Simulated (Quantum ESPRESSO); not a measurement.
Entries from a set of simulations; values are calculated unless marked as measured.

Li2O (Fm-3m): what a setting does to the phonons. The structure is cubic, space group Fm-3m (No. 225). Conventional cell: a = 4.491 Å, b = 4.491 Å, c = 4.491 Å, α = 90.00°, β = 90.00°, γ = 90.00°. Li has 4 O at 1.94 Å nearest. O has 8 Li at 1.94 Å nearest. Farther neighbours and most contacts between anions are not listed. The calculation used DFT LDA, scalar-relativistic, plane waves, PseudoDojo norm-conserving pseudopotentials in Quantum ESPRESSO 7.5, with cutoff 84 Ry, 12×12×12 k-mesh, fixed occupations, response threshold 1.00e-18, field response on, q point (0, 0, 0) in one of its runs. The space group after relaxation is Fm-3m and the volume per atom is 7.55 Å³. The gap on the k-mesh is 4.98 eV, the highest optical zone-centre mode (no LO-TO term) is 562.8 cm⁻¹ and the lowest optical zone-centre mode is 481.1 cm⁻¹. The highest mode moved by the LO-TO term is 741.9 cm⁻¹ and the mean high-frequency dielectric constant is 2.90. The largest Born charge in size (third of the trace) is 1.78 e. The mean static dielectric constant is 6.89, the imaginary optical modes at the zone centre (no q mesh in this session) are none and the shift between the two tightest values of ecutwfc is 0.020 cm⁻¹. The shift between the two tightest values of k divisions is 0 cm⁻¹, the shift between the two tightest values of ecutrho/ecutwfc is 0.070 cm⁻¹ and the shift between the two tightest values of conv_thr is 0.060 cm⁻¹. The shift between the two tightest values of tr2_ph is 0.0100 cm⁻¹ and the cheapest settings within 5 cm⁻¹ each is 67 Ry, 4×4×4 k-points, tr2_ph 1e-12. The cheapest settings that hold 1 cm⁻¹ one at a time miss the base run by 0.3 cm⁻¹ when run together (acoustic modes at Γ apart), at 21 % of its CPU time. The cheapest settings that hold 5 cm⁻¹ one at a time miss the base run by 1.5 cm⁻¹ when run together (acoustic modes at Γ apart), at 8 % of its CPU time. Loose values of tr2_ph turn the lowest mode imaginary, an artefact that vanishes at the tightest setting. These are harmonic frequencies at zero temperature: anharmonic shifts and linewidths and thermal expansion are left out.

Measured cost of this study's runs, whether or not they are used above (LDA, Li2O, 3 atoms), on shared hosts:

| program | run | k-mesh | cutoff | hardware | runs | wall time |
| --- | --- | --- | --- | --- | --- | --- |
| Quantum ESPRESSO's pw.x | SCF | 2×2×2 to 16×16×16 | 29 Ry to 105 Ry | 4 MPI ranks of Intel Xeon at 2.70GHz | 25 | 1.6 to 15 s each |
| Quantum ESPRESSO's pw.x | cell relaxation | 10×10×10 | 84 Ry | 4 MPI ranks of Intel Xeon at 2.70GHz | 1 | 18 s |
| Quantum ESPRESSO's ph.x | phonons by linear response | 4×4×4 to 16×16×16 | 67 Ry to 105 Ry | 4 MPI ranks of Intel Xeon at 2.70GHz | 18 | 5.8 s to 3.4 min each |
| Quantum ESPRESSO's dynmat.x | zone-centre modes, IR and Raman | 12×12×12 | 84 Ry | 1 thread of Intel Xeon at 2.70GHz | 2 | 0.63 to 0.64 s each |
| Quantum ESPRESSO's ph.x | phonons by linear response (altered settings) | 2×2×2 to 12×12×12 | 29 Ry to 84 Ry | 4 MPI ranks of Intel Xeon at 2.70GHz | 15 | 10 s to 1.8 min each |

Each time is that of one step. Some steps read the files of earlier runs, which need not all be listed here.

[Hosts, paths, dates, database ids (printed as entryN), source tags and the programs' standing remarks are cut or masked in the printed files.]
